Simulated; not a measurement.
# V_O (site 1) (+1) in a 72-atom cell of AlPO4 (P3_121), part 2 of 2

Aim: the structure, spin and electronic states of V_O (site 1) in AlPO4 (P3_121) with charge +1. The model is a cell of 72 host atoms with 1 O taken out.

Plane-wave PAW DFT, PBEsol; relaxation and single points of a defect supercell at fixed charge in a uniform background.

So far: Starting point; Relaxing the atoms, PBEsol.

## 2. Relaxing the atoms, PBEsol (continued)

Level of this step: plane-wave PAW DFT, PBEsol; relaxation of all atoms of a defect supercell at fixed charge in a uniform background.

Step by step:

```
step  energy less that of the first step (eV)  largest force component (eV/Å)
   1                                   0.0000                          4.4141
   2                                  -1.8401                          2.7623
   3                                  -3.2662                          1.0330
   4                                  -3.4146                          0.2183
   5                                  -3.4546                          0.1825
   6                                  -3.5228                          0.2052
   7                                  -3.5925                          0.3517
   8                                  -3.7079                          0.5998
   9                                  -3.8866                          0.8423
  10                                  -4.0249                          0.6856
  11                                  -4.0115                          1.2559
  12                                  -4.1370                          0.0830
  13                                  -4.1549                          0.0772
  14                                  -4.1575                          0.1346
  15                                  -4.1580                          0.0758
  16                                  -4.1583                          0.0159
  17                                  -4.1583                          0.0159
```

Relaxation step 11 was tried and not accepted.

The atoms that moved most (Å, from the sites as typed, ahead of the random displacement, the mean shift of all atoms taken out):

```
atom      dx      dy      dz  length
Al18  -0.812   0.650  -0.870   1.356
 O24   0.245  -0.124   0.221   0.353
 O64   0.246  -0.036   0.232   0.340
 O28  -0.167   0.211  -0.167   0.317
 O68   0.174  -0.261   0.004   0.314
 O32   0.097   0.220  -0.134   0.275
 O15  -0.103   0.200  -0.152   0.272
 O34  -0.181  -0.076   0.134   0.238
```

The largest force component ends at 0.0159 eV/Å, within the tolerance of 0.02 eV/Å. The energy fell by 4.16 eV, counted from the randomly displaced start.

The atoms nearest to the centre after the run:

```
atom  distance (Å)
  P6         1.619
 O12         2.461
  O9         2.580
 O17         2.613
 O30         2.985
 O15         3.002
Al18         3.098
 O28         3.149
```

## 3. Levels and charges at this geometry

Defect states can disperse in a cell of this size, so the energy is taken again at a 2×2×2 shifted mesh, on the relaxed structure. This run also reports how far each state near the gap is spread, and the spin density at the nuclei.

The sampling is now a 2×2×2 shifted mesh.

The input, qp1_M1.point/input.yaml:

```yaml
crystal:
  checkpoint: "../qp1_M1.relax.run"
  host: checkpoint
total_charge: 1
basis:
  ecutwfc: 420
  xc_grid: 2
hamiltonian:
  xc: pbesol
kpoints:
  mp_grid: { grid: [2, 2, 2], shift: [0.5, 0.5, 0.5] }
magnetization:
  spin_polarized: true
  initial_magnetization: 1
  spin_locking: { lock_magnetization: hard }
scf:
  occupations: { method: fermi_dirac, width: 0.01 }
  max_iter: 100
output:
  forces: true
  eigenvalues: true
  charged_corrections:
    epsilon: [2.41, 2.41, 2.45]
    static_epsilon: 4.71
    defect_position: [0.29277, 0.421418, 0.449534]
  eigenstates: { localisation: true }
  populations: true
  efg: {}
checkpoint:
  read: "../qp1_M1.relax.run"
  write: "../qp1_M1.point.run"
  compress: false
  write_wavefunctions: false
  write_every: 100000
```

The run is started by

```bash
> dft run input.yaml --threads 4 --pin off --max-ram 7536MiB --backend cpu --events-out ev --progress --plain --runs-dir out
```

Numbers of over 12 decimals in the logs are rounded to 6 here.

What it wrote:

```text
[...]
crystal.checkpoint: the structure is that of <dir>, a `relax` run, at its step 17: its result, under pbesol at a charge of 1 e; 71 atoms read, 0 with a starting moment; crystal.structure_sha256 for this input is
[...]
Crystal: 71 atoms, lattice volume = 946.487 Å³
Basis set: ecut = 420 eV, 18493 PW (Γ), exchange–correlation on 144×144×150 points (8 copies of the dense FFT grid, shifted against one another)
Bands: 260, of which v1, the nominal top of the filled ones, is band 189 counted from 1 (188 counted from 0)
Symmetry: 1 space group operations
[...]
k-points: 4 of 8 (time reversal used)
[...]
Starting moments: Σ|m| = 1 μB on 71 of 71 sites; this step starts from the density that it was given
[...]
SCF iter   5: F=-41606.211139 eV  HF=-41606.211139 eV  |F-HF|=8.08e-9  |Δ(HF+E_count)|=   6.71e-8  Δρ=9.83e-7 (↑9.83e-7 ↓9.69e-7)  dr2=2.98e-8  dr2_m=5.53e-11  M=1.000 μB ∫|m|=1.035 μB  ethr=2.65e-11  ⟨swp⟩=7.9  Hψ=6717  notcnv=0
SCF 1 converged in 5 iterations: F = -41606.211139 eV  dr2 = 2.98e-8
[...]
SCF converged after 5 iterations
Magnetization: 1.0000 μB (189.0000 up, 188.0000 down)
Absolute magnetization: 1.0424 μB (∫|ρ↑−ρ↓|, with the PAW one-centre terms)
[...]
Per-site moments (μB) at R_I (Å): [(0.00275445, 0.715955), (5.5337150515463085e-5, 0.716648), (3.1231324603557833e-6, 0.720049), [... 68 left out ...]
Free energy (F): -41606.211139 eV
[...]
Internal energy: -41606.211139 eV  (E = F + TS)
E sigma→0 (E₀):  -41606.211139 eV
Fermi energy:    4.195756 (↑ 5.592721, ↓ 3.501433) eV
[...]
--- Forces (eV/Å), atoms counted from 1 ---
  atom   1  Al     0.00024189    -0.00340643     0.00161361
  atom   2  Al    -0.00016878    -0.00321761     0.00274604
  [... 3 atoms left out ...]
  atom   6  P     -0.00317140     0.01189358    -0.00460114
  [... 2 atoms left out ...]
  atom   9  O      0.00700379    -0.00518202     0.00323517
  [... 2 atoms left out ...]
  atom  12  O      0.00121553    -0.00590441     0.00073298
  [... 2 atoms left out ...]
  atom  15  O     -0.00986866     0.00610917     0.00238105
  [... 1 atom left out ...]
  atom  17  O      0.00121370    -0.00806947    -0.00039476
  atom  18  Al    -0.00143865    -0.00305642     0.00016624
  [... 8 atoms left out ...]
  atom  27  O      0.00060886     0.00003589     0.00085502
  atom  28  O      0.00926180     0.00802868    -0.00255101
  [... 1 atom left out ...]
  atom  30  O     -0.00141028     0.00237498     0.00037957
  atom  31  O      0.00377590    -0.00158538     0.00006897
  [... 40 atoms left out ...]
  max |Σ_I F_I| component: 1.05e-4 eV/Å
--- PAW observables at the nuclei: V_zz in 10²¹ V/m², potentials from the cell's mean, atoms counted from 1 ---
  [... 10 lines on atoms farther from the defect left out ...]
  atom   6  P  V_zz =    -2.944599   η = 0.1505   by run symmetry: allowed
            electrostatic potential = -1487.549793 V   contact ρ = 15955.832720 e/Å³   contact ρ_s (e/Å³): all electrons +8.822669, valence +8.563379
  [... 4 lines on atoms farther from the defect left out ...]
  atom   9  O  V_zz =   +10.009820   η = 0.2262   by run symmetry: allowed
[...]
atom  12  O  V_zz =    +9.987277   η = 0.1835   by run symmetry: allowed
[...]
atom  15  O  V_zz =   +10.229336   η = 0.2631   by run symmetry: allowed
[...]
atom  17  O  V_zz =    +9.756808   η = 0.4926   by run symmetry: allowed
[...]
atom  18  Al V_zz =    +3.377995   η = 0.4073   by run symmetry: allowed
[...]
atom  27  O  V_zz =   +10.590048   η = 0.0866   by run symmetry: allowed
[...]
atom  28  O  V_zz =    +9.583966   η = 0.3231   by run symmetry: allowed
[...]
atom  30  O  V_zz =   +11.199073   η = 0.0211   by run symmetry: allowed
[...]
atom  31  O  V_zz =   +10.468735   η = 0.2158   by run symmetry: allowed
[...]
--- Charged-cell corrections in eV (Makov–Payne, q = +1.000 e, ε = [2.410, 2.410, 2.450] of the electrons, 4.710 with the ions) ---
[...]
E_corr1          = +0.857489  (monopole, q²α_M/2ε̄L, of the cell on which ε is isotropic)
  F Makov-Payne    = n/a  (the rows are of the electrons' constant alone; dft place-levels tells what screens the charge)
[...]
--- Band table (eV; the first three rows and the last of 8) ---
[...]
[... further k-points left out ...]
--- Löwdin populations: 71 sites ---
  site symbol       q [e]    m [muB]
     0     Al      1.6098     0.0220
     1     Al      1.6024     0.0062
  [... 3 atoms left out ...]
     5      P      3.2046     0.5984
  [... 2 atoms left out ...]
     8      O      6.7451     0.0816
  [... 2 atoms left out ...]
    11      O      6.7411     0.0851
  [... 2 atoms left out ...]
    14      O      6.7824     0.0011
  [... 1 atom left out ...]
    16      O      6.7378     0.1208
    17     Al      1.6067     0.0039
  [... 8 atoms left out ...]
    26      O      6.7775     0.0005
    27      O      6.7755     0.0004
  [... 1 atom left out ...]
    29      O      6.7911     0.0009
    30      O      6.7867     0.0014
  [... 40 atoms left out ...]
  spilling = 0.014577 (of n_electrons = 377.000000)
```

Run time: 2 min. Hardware: 4 threads of Arm Neoverse V2, shared host; peak memory 4.8 GiB.

Under PBEsol at a 2×2×2 shifted mesh the largest force component on this structure is 0.01 eV/Å.

States next to the filling edge at the first k-point, on the run's own zero (eigenstates.tsv). The participation number counts the atoms that a state is spread over, of 71; bands count from 0.

```
spin  band  energy (eV)  occupation  participation  largest share on  share
down   182        1.800        1.00           23.0               O31   0.11
down   183        1.848        1.00           29.8               O53   0.07
down   184        1.880        1.00           29.3               O49   0.08
down   185        1.907        1.00           24.5               O71   0.10
down   186        1.955        1.00           22.3               O70   0.09
down   187        1.969        1.00           21.5               O67   0.11
down   188        5.034        0.00            2.9                P6   0.55
down   189        8.103        0.00           30.4               O24   0.09
down   190        8.817        0.00           56.4               O24   0.04
down   191        9.094        0.00           53.0               O11   0.03
down   192        9.193        0.00           55.3              Al56   0.04
  up   183        1.844        1.00           28.5               O48   0.08
  up   184        1.879        1.00           29.8               O49   0.08
  up   185        1.905        1.00           23.8               O71   0.10
  up   186        1.954        1.00           22.2               O70   0.10
  up   187        1.966        1.00           20.1               O67   0.12
  up   188        3.364        1.00            3.2                P6   0.50
  up   189        8.091        0.00           31.0               O24   0.09
  up   190        8.801        0.00           56.8               O24   0.04
  up   191        9.071        0.00           53.5               O11   0.03
  up   192        9.169        0.00           55.6              Al56   0.04
  up   193        9.508        0.00           57.8               O53   0.03
```

Under PBEsol at the first k-point of a 2×2×2 shifted mesh, the highest filled state is spin up, spread over 3 of 71 atoms, and the lowest empty one, 1.67 eV above it, is spin down, spread over 3 of 71 atoms.

Löwdin populations of the atoms near the centre, and their excess over far atoms of the same element, which can also hold differences between inequivalent host sites (the log counts sites from 0):

```
atom  distance from the centre (Å)  electrons  excess
  P6                          1.62      3.205   0.430
 O12                          2.46      6.741  -0.039
  O9                          2.58      6.745  -0.035
 O17                          2.61      6.738  -0.042
 O30                          2.99      6.791   0.011
 O15                          3.00      6.782   0.002
Al18                          3.10      1.607   0.008
 O28                          3.15      6.775  -0.005
```

The largest moments in the atoms' spheres: P6 0.11, O17 0.10, O12 0.08, O9 0.07, Al1 0.00, Al37 0.00 μB.

Isotropic hyperfine couplings from the contact spin densities (Fermi contact term with core polarisation, no dipolar part), the largest:

```
atom  isotope  distance from the centre (Å)  contact spin density (e/Å³)  A (MHz)
  P6      31P                          1.62                         8.82   2367.8
 O12      17O                          2.46                        0.981    -88.1
  O9      17O                          2.58                        0.898    -80.7
 Al1     27Al                          4.06                        0.217     37.5
 O17      17O                          2.61                        0.407    -36.5
Al37     27Al                          4.28                        0.178     30.8
 O25      17O                          4.88                       0.0565     -5.1
 O33      17O                          5.28                       0.0391     -3.5
 P22      31P                          5.92                       0.0128      3.4
 Al2     27Al                          3.59                      -0.0193     -3.3
```

## 4. Outcome

```json
{"charge": "+1", "total moment": "1.00 μB, locked in the input", "energy gained in the first finished relaxation of this state as set up": "4.16 eV, from the randomly displaced start", "largest displacement from the ideal sites": "1.36 Å", "atoms nearest to the centre": "P 1.62, O 2.46, O 2.58, O 2.61, O 2.99, O 3.00 Å", "highest filled state at the first k-point": "spin up, spread over 3 of 71 atoms", "lowest empty state at the first k-point": "1.67 eV above it, spin down, spread over 3 of 71 atoms", "largest contact hyperfine coupling": "2368 MHz (31P, P6)"}
```

What this shows: At charge +1 the cell relaxes by 4.16 eV from its start (a figure that depends in part on that start) in its first finished relaxation; after the last one (PBEsol) atoms stand up to 1.36 Å from the ideal sites; at the first k-point the highest filled state is spread over 3 of 71 atoms and the lowest empty one lies 1.67 eV above it. The energy fell by 4.158 eV from the randomly displaced start; against the sites as typed, Al18 ends farthest off, by 1.36 Å, once the mean shift is taken out. Atoms in the farther half of the cell moved by 0.10 Å (median): the host may distort by itself, the coarse k-points may move its atoms, or the cell is too small for the defect's strain, so these moves and energies may not be those of an isolated defect. Limits: PBEsol makes the gap too small and tends to spread out bound carriers.

[Logs are printed without paths, hosts, clocks, repeated set-up lines and the standing remarks that a program may print on its own settings, such as how far it seeks lower states.]

[Hosts, paths, dates, database ids (printed as entryN), source tags and the programs' standing remarks are cut or masked in the printed files.]

[A defect's name tells the site on which it was built; relaxed atoms can leave that site.]

[For some hosts the program warned that the k-mesh of the response run may be too coarse for force constants and the static dielectric constant; such warnings are not shown here.]
